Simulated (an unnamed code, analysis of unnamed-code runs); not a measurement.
# Be_Al in AlN (P6_3mc), charge −1, part 2 of 2

Wanted: the geometry of Be_Al at charge −1 in AlN (P6_3mc), and the states that it brings. We take a cell of 96 host atoms with 1 Al taken out and 1 Be put in.

unnamed code; plane-wave PAW DFT, LDA; relaxation and single points of a defect supercell at fixed charge in a uniform background.

So far: Starting point; Relaxing the atoms, LDA.

### 3. Single point on the relaxed structure

Level of this step: plane-wave PAW DFT, LDA; single point of a charged defect supercell on the structure relaxed with LDA (unnamed code).

This run also reports how far each state near the gap is spread.

File qm1.point/input.yaml:

```yaml
crystal:
  checkpoint: "../qm1.relax_smeared.run"
  host: checkpoint
total_charge: -1
basis:
  ecutwfc: 420
  xc_grid: 2
hamiltonian:
  xc: lda
kpoints:
  mp_grid: { grid: [1, 1, 1] }
scf:
  occupations: { method: fermi_dirac, width: 0.01 }
  max_iter: 100
output:
  forces: true
  eigenvalues: true
  charged_corrections:
    epsilon: [4.5, 4.5, 4.73]
    static_epsilon: [8.21, 8.21, 9.77]
    defect_position: [0.666667, 0.666667, 0.498504]
  eigenstates: { localisation: true }
  populations: true
  band_densities: [{ bands: [v1, v1] }, { bands: [c1, c1] }]
  write_density: true
  write_potential: true
  volumetric_format: npy
checkpoint:
  write: "../qm1.point.run"
  compress: false
  write_wavefunctions: false
  write_every: 100000
```

Launch:

```sh
$ dft run input.yaml --threads 4 --pin off --max-ram 8478MiB --backend cpu --events-out ev --progress --plain --runs-dir out
```

Numbers of over 12 decimals in the logs are rounded to 6 here.

Log:

```text
[...]
Warning: the atoms were moved onto the symmetric positions of the space group found under crystal.symmetry.tolerance 1.0e-5 (fractional; [...]
crystal.checkpoint: the structure is that of <dir>, a `relax` run, at its step 5: its result, under lda at a charge of -1 e; 96 atoms read, 0 with a starting moment; no density is read with it (checkpoint.read); crystal.structure_sha256 for this input is
[...]
Crystal: 96 atoms, lattice volume = 980.230 Å³
Basis set: ecut = 420 eV, 19239 PW (Γ), exchange–correlation on 144×144×144 points (8 copies of the dense FFT grid, shifted against one another)
Bands: 288, of which v1, the nominal top of the filled ones, is band 192 counted from 1 (191 counted from 0)
Symmetry: 6 space group operations
[...]
k-points: 1
[...]
SCF iter   1: F=—  HF=-42278.110463 eV  |F-HF|=—  |Δ(HF+E_count)|=         —  Δρ=1.19e-2  dr2=1.56e0  ethr=1.77e-3  ⟨swp⟩=6.0  Hψ=1321  notcnv=0  defer=32
[...]
SCF iter   7: F=-42277.616027 eV  HF=-42277.616027 eV  |F-HF|=1.77e-8  |Δ(HF+E_count)|=   2.18e-7  Δρ=2.30e-6  dr2=5.42e-8  ethr=2.60e-11  ⟨swp⟩=25.0  Hψ=2437  notcnv=0
SCF 1 converged in 7 iterations: F = -42277.616027 eV  dr2 = 5.42e-8
[...]
SCF converged after 7 iterations
Free energy (F): -42277.616027 eV
[...]
Internal energy: -42277.616027 eV  (E = F + TS)
E sigma→0 (E₀):  -42277.616027 eV
Fermi energy:    9.292687 eV
[...]
--- Forces (eV/Å), atoms counted from 1 ---
  atom   1  Al     0.00019949    -0.00021762     0.00016311
  atom   2  Al    -0.00019949    -0.00021762     0.00016311
  [... 70 atoms left out ...]
  atom  73  Al    -0.00023311    -0.00013459    -0.00062469
  atom  74  Al     0.00023311    -0.00013459    -0.00062469
  atom  75  Al    -0.00000000     0.00026918    -0.00062469
  [... 1 atom left out ...]
  atom  77  Be    -0.00000000    -0.00000000    -0.00071328
  [... 4 atoms left out ...]
  atom  82  N      0.00059202     0.00034180     0.00062641
  atom  83  N     -0.00059202     0.00034180     0.00062641
  atom  84  N      0.00000000    -0.00068361     0.00062641
  atom  85  Al     0.00015216     0.00008785    -0.00032171
  [... 1 atom left out ...]
  atom  87  Al    -0.00000000    -0.00017570    -0.00032171
  [... 4 atoms left out ...]
  atom  92  N     -0.00000000     0.00000000    -0.00024247
  [... 4 atoms left out ...]
  max |Σ_I F_I| component: 3.38e-5 eV/Å
[...]
F Makov-Payne    = n/a  (the rows are of the electrons' constant alone; dft place-levels tells what screens the charge)
[...]
--- Band table (eV) ---
[...]
--- Löwdin populations: 96 sites ---
  site symbol       q [e]
     0     Al      1.9310
     1     Al      1.9310
  [... 70 atoms left out ...]
    72     Al      1.9488
    73     Al      1.9488
    74     Al      1.9488
  [... 1 atom left out ...]
    76     Be      0.4293
  [... 4 atoms left out ...]
    81      N      6.1308
    82      N      6.1308
    83      N      6.1308
    84     Al      1.9454
  [... 1 atom left out ...]
    86     Al      1.9454
  [... 4 atoms left out ...]
    91      N      6.1439
  [... 4 atoms left out ...]
  spilling = 0.008629 (of n_electrons = 384.000000)
--- Band densities, each state counted as filled ---
  window                                       electrons  max residual (eV)  cut levels
  bands: [v1, v1]                               2.000000             1.6e-9           0
  bands: [c1, c1]                               2.000000             1.8e-4           0
```

Wall time 13 s (4 threads of Arm Neoverse V1, shared host); peak memory 1.1 GiB; 46 s of CPU time.

States next to the filling edge at the first k-point, on the run's own zero (eigenstates.tsv). The participation number counts the atoms that a state is spread over, of 96; bands count from 0.

| spin | band | energy (eV) | occupation | participation | largest share on | share |
| --- | --- | --- | --- | --- | --- | --- |
| both | 186 | 6.575 | 2.00 | 37.1 | N84 | 0.07 |
| both | 187 | 6.575 | 2.00 | 37.1 | N82 | 0.08 |
| both | 188 | 6.661 | 2.00 | 23.0 | N92 | 0.17 |
| both | 189 | 6.956 | 2.00 | 22.4 | N84 | 0.14 |
| both | 190 | 6.956 | 2.00 | 22.4 | N83 | 0.12 |
| both | 191 | 7.142 | 2.00 | 32.2 | N92 | 0.11 |
| both | 192 | 11.443 | 0.00 | 93.7 | N7 | 0.01 |
| both | 193 | 11.952 | 0.00 | 88.8 | Al62 | 0.02 |
| both | 194 | 11.952 | 0.00 | 88.8 | Al15 | 0.02 |
| both | 195 | 12.254 | 0.00 | 72.5 | Al40 | 0.02 |
| both | 196 | 12.274 | 0.00 | 72.8 | Al50 | 0.02 |

Under LDA at the zone centre alone, the highest filled state is spread over 32 of 96 atoms, and the lowest empty one, 4.30 eV above it, is spread over 94 of 96 atoms.

Valence electrons by atom (Löwdin), nearest atoms first, with the excess over far atoms of the same element, which can also hold differences between inequivalent host sites (the log counts sites from 0):

| atom | distance from the centre (Å) | electrons | excess |
| --- | --- | --- | --- |
| Be77 | 0.03 | 0.429 | - |
| N82 | 1.80 | 6.131 | 0.113 |
| N84 | 1.81 | 6.131 | 0.113 |
| N83 | 1.81 | 6.131 | 0.113 |
| N92 | 1.83 | 6.144 | 0.126 |
| Al73 | 2.99 | 1.949 | 0.019 |
| Al85 | 2.99 | 1.945 | 0.016 |
| Al75 | 2.99 | 1.949 | 0.019 |

Smooth density of the highest filled band in the ac plane at fractional y = 0.667, through the centre, with atoms of Al and N and Be within 0.45 Å of it.

Values in Å⁻³, 13 rows by 16 columns, each cell a mean:
```
0.02 0.00 0.00 0.00 0.00 0.00 0.00 0.02 0.04 0.00 0.00 0.00 0.00 0.00 0.00 0.01
0.02 0.00 0.00 0.00 0.00 0.00 0.00 0.02 0.05 0.00 0.00 0.00 0.00 0.00 0.00 0.01
0.00 0.00 0.00 0.00 0.00 0.00 0.00 0.00 0.00 0.01 0.03 0.02 0.00 0.00 0.00 0.00
0.00 0.00 0.01 0.01 0.00 0.00 0.00 0.00 0.00 0.01 0.14 0.07 0.00 0.00 0.00 0.00
0.00 0.00 0.01 0.01 0.00 0.00 0.00 0.00 0.00 0.01 0.18 0.09 0.00 0.00 0.00 0.00
0.00 0.00 0.00 0.00 0.00 0.00 0.00 0.00 0.01 0.00 0.04 0.02 0.00 0.00 0.00 0.00
0.02 0.00 0.00 0.00 0.00 0.00 0.00 0.03 0.09 0.01 0.00 0.00 0.00 0.00 0.00 0.01
0.02 0.00 0.00 0.00 0.00 0.00 0.00 0.03 0.08 0.00 0.00 0.00 0.00 0.00 0.00 0.01
0.01 0.00 0.00 0.00 0.00 0.00 0.00 0.02 0.02 0.00 0.00 0.00 0.00 0.00 0.00 0.00
0.00 0.00 0.01 0.00 0.00 0.00 0.00 0.00 0.00 0.00 0.03 0.02 0.00 0.00 0.00 0.00
0.00 0.00 0.01 0.01 0.00 0.00 0.00 0.00 0.00 0.00 0.05 0.02 0.00 0.00 0.00 0.00
0.00 0.00 0.01 0.00 0.00 0.00 0.00 0.00 0.00 0.00 0.03 0.02 0.00 0.00 0.00 0.00
0.01 0.00 0.00 0.00 0.00 0.00 0.00 0.01 0.01 0.00 0.00 0.00 0.00 0.00 0.00 0.00
```
Columns run along a (10.7 Å), rows up along c (9.9 Å). Atoms in or near the plane, at fractional coordinates: Al at (0.00, 0.25), Al at (0.17, 0.50), N at (0.17, 0.19), N at (0.00, 0.44), Al at (0.00, 0.75), Al at (0.17, 0.00), N at (0.17, 0.69), N at (0.00, 0.94), Al at (0.50, 0.25), Be at (0.67, 0.50), N at (0.67, 0.19), N at (0.51, 0.44), Al at (0.50, 0.74), Al at (0.67, 0.00) and more.

Smooth density of the lowest empty band in the ac plane at fractional y = 0.667, through the centre, with atoms of Al and N and Be within 0.45 Å of it.

Ten steps, logarithmic in the rise over the least value, from '_' (0.01 × 1e-2 Å⁻³) to '@' (2.55 × 1e-2 Å⁻³), each cell a mean:
```
@@%%==__::::--==++++++==..++%%@@##--__::::--====++++==..++%%
@@%%==..==============--..**@@@@%%==..--============--..**@@
##++..--++++++====++++==..--**##++..::============++==::--**
....--========++++++++++==::......::------====++++++++==::..
::--==--::..::==++++**++++==::..::--::......--++++**++++==::
::::::::++**==..==++++++++==::::::..::++**==..==++++++++==::
::::..++%%@@##--::==++====--::::..__++%%@@##--::==++====----
==--..**@@@@%%==::==============::__++%%%%##--..============
++==..--**##++..--++++++========--..::====--__::============
====--::......--++++**++++======--::________::--==++++======
..::----::::==++********++--......::::....::--====++++==--::
++--..::::::--++++****++--..====::__....__::--====++==--..==
@@##==__::::--====++++==..++%%%%++..__....::::--====--..++%%
@@%%==..--============--..**@@@@**::__::----::----==--..++%%
##**::::==========++++==..--####==__::--------========::--**
::..::--========++++++++==::....__::--------==++++++++==::..
..----::....::==++****++++==::..::--::....::==++******++==::
::::::::++**==::==++++++++==::::::....==++--::==++**++++==::
::::..++%%@@##--::++++++====--::::__++%%@@##----++++++====--
==--..**@@@@%%==::==============--..**@@@@%%==::============
++==::--####**::--++++============..--####**..--==++======++
====--::..::..--++++++++++======----....::..--==++++++++====
..::----::::--++++****++++--....::----::..--==++****++++--..
++==..::::::--++++****++--..==++--..::::::--==++++**++--..==
```
Columns run along a (10.7 Å), rows up along c (9.9 Å). Atoms in or near the plane, at fractional coordinates: Al at (0.00, 0.25), Al at (0.17, 0.50), N at (0.17, 0.19), N at (0.00, 0.44), Al at (0.00, 0.75), Al at (0.17, 0.00), N at (0.17, 0.69), N at (0.00, 0.94), Al at (0.50, 0.25), Be at (0.67, 0.50), N at (0.67, 0.19), N at (0.51, 0.44), Al at (0.50, 0.74), Al at (0.67, 0.00) and more.

Valence density in the ac plane at fractional y = 0.667, through the centre, with atoms of Al and N and Be within 0.45 Å of it. It is the smooth field of the valence electrons, not physical close to the nuclei.

Ten even steps from '_' (0.0 e/Å³) to '@' (3.6 e/Å³), each cell a mean:
```
%%**::____________________--##%%++::____________________--##
@@##::__________________..--%%@@##::__________________..--%%
++--..____________________::++**--..____________________..==
....________________________......________________________..
____________________________________________________________
______..::--::______________________..::::..________________
____..--##%%++::__________________..--**##++..______________
____..==%%@@**::__________________..==@@@@**::______________
______::==++--..____________________::++**--..______________
________......________________________..::..________________
____________________________________________________________
::::..____________________..::--::..____________________..::
%%**::____________________::##@@**::..__________________--##
@@##::____________________::##@@##::____________________--%%
**--..____________________..--++--..____________________..==
....________________________......________________________..
____________________________________________________________
______..::--::______________________..::::..________________
____..--##%%++::__________________..--##%%++..______________
____..==%%@@**::__________________..==%%@@**::______________
______::==++--..____________________::++**--..______________
________......________________________..::..________________
____________________________________________________________
--::..____________________..::::....____________________..::
```
Columns run along a (10.7 Å), rows up along c (9.9 Å). Atoms in or near the plane, at fractional coordinates: Al at (0.00, 0.25), Al at (0.17, 0.50), N at (0.17, 0.19), N at (0.00, 0.44), Al at (0.00, 0.75), Al at (0.17, 0.00), N at (0.17, 0.69), N at (0.00, 0.94), Al at (0.50, 0.25), Be at (0.67, 0.50), N at (0.67, 0.19), N at (0.51, 0.44), Al at (0.50, 0.74), Al at (0.67, 0.00) and more.

From the caveats of place-levels on the LDA run of this state at the zone centre alone, each cut to its opening words:

- charge −1: it parts from the run at its places by a charge that spreads by about 3.7 Å along one vector (1.7 Å or more is wide), by its potential at epsilon [4.5, 4.5, [...]
- charge −1: its only k-point is the zone centre, where a defect's energies can be off by tenths of an eV or more

### 4. Outcome

| Property | Result |
| --- | --- |
| charge | −1 |
| total moment | none, the run has no spin polarisation |
| energy gained in the first finished relaxation of this state as set up | 2.76 eV, from the randomly displaced start |
| largest displacement from the ideal sites | 0.07 Å |
| neighbours of Be77 | N 1.81, N 1.82, N 1.82, N 1.82, Al 2.97, Al 2.97, Al 2.97, Al 3.02, Al 3.02, Al 3.02 Å |
| move of Be77 off its site | 0.03 Å |
| highest filled state at the first k-point | spread over 32 of 96 atoms |
| lowest empty state at the first k-point | 4.30 eV above it, spread over 94 of 96 atoms |

At charge −1 the cell relaxes by 2.76 eV from its start (a figure that depends in part on that start) in its first finished relaxation; after the last one (LDA) atoms stand up to 0.07 Å from the ideal sites; at the first k-point the highest filled state is spread over 32 of 96 atoms and the lowest empty one lies 4.30 eV above it. place-levels (LDA) holds charge −1 at 0 μB, and puts (0/−1) at 0.37 eV above the valence top, with a gap of 4.42 eV. The energy fell by 2.757 eV from the randomly displaced start; against the sites as typed, N82 ends farthest off, by 0.07 Å, once the mean shift is taken out. Against a neutral run at the same places, place-levels reads the difference in charge as wide (3.70 Å where it is widest against the cell, wide from 1.71 Å); the carrier so read can be that of either run. Keep in mind: sampling at the zone centre alone can move energies of charged and open-shell states by tenths of an eV or more in cells of this size; LDA makes the gap too small and tends to spread out bound carriers.

[Logs are printed without paths, hosts, clocks, repeated set-up lines and the standing remarks that a program may print on its own settings, such as how far it seeks lower states.]

[Hosts, paths, dates, database ids (printed as entryN), source tags and the programs' standing remarks are cut or masked in the printed files.]

[A defect's name tells the site on which it was built; relaxed atoms can leave that site.]

[For some hosts the program warned that the k-mesh of the response run may be too coarse for force constants and the static dielectric constant; such warnings are not shown here.]
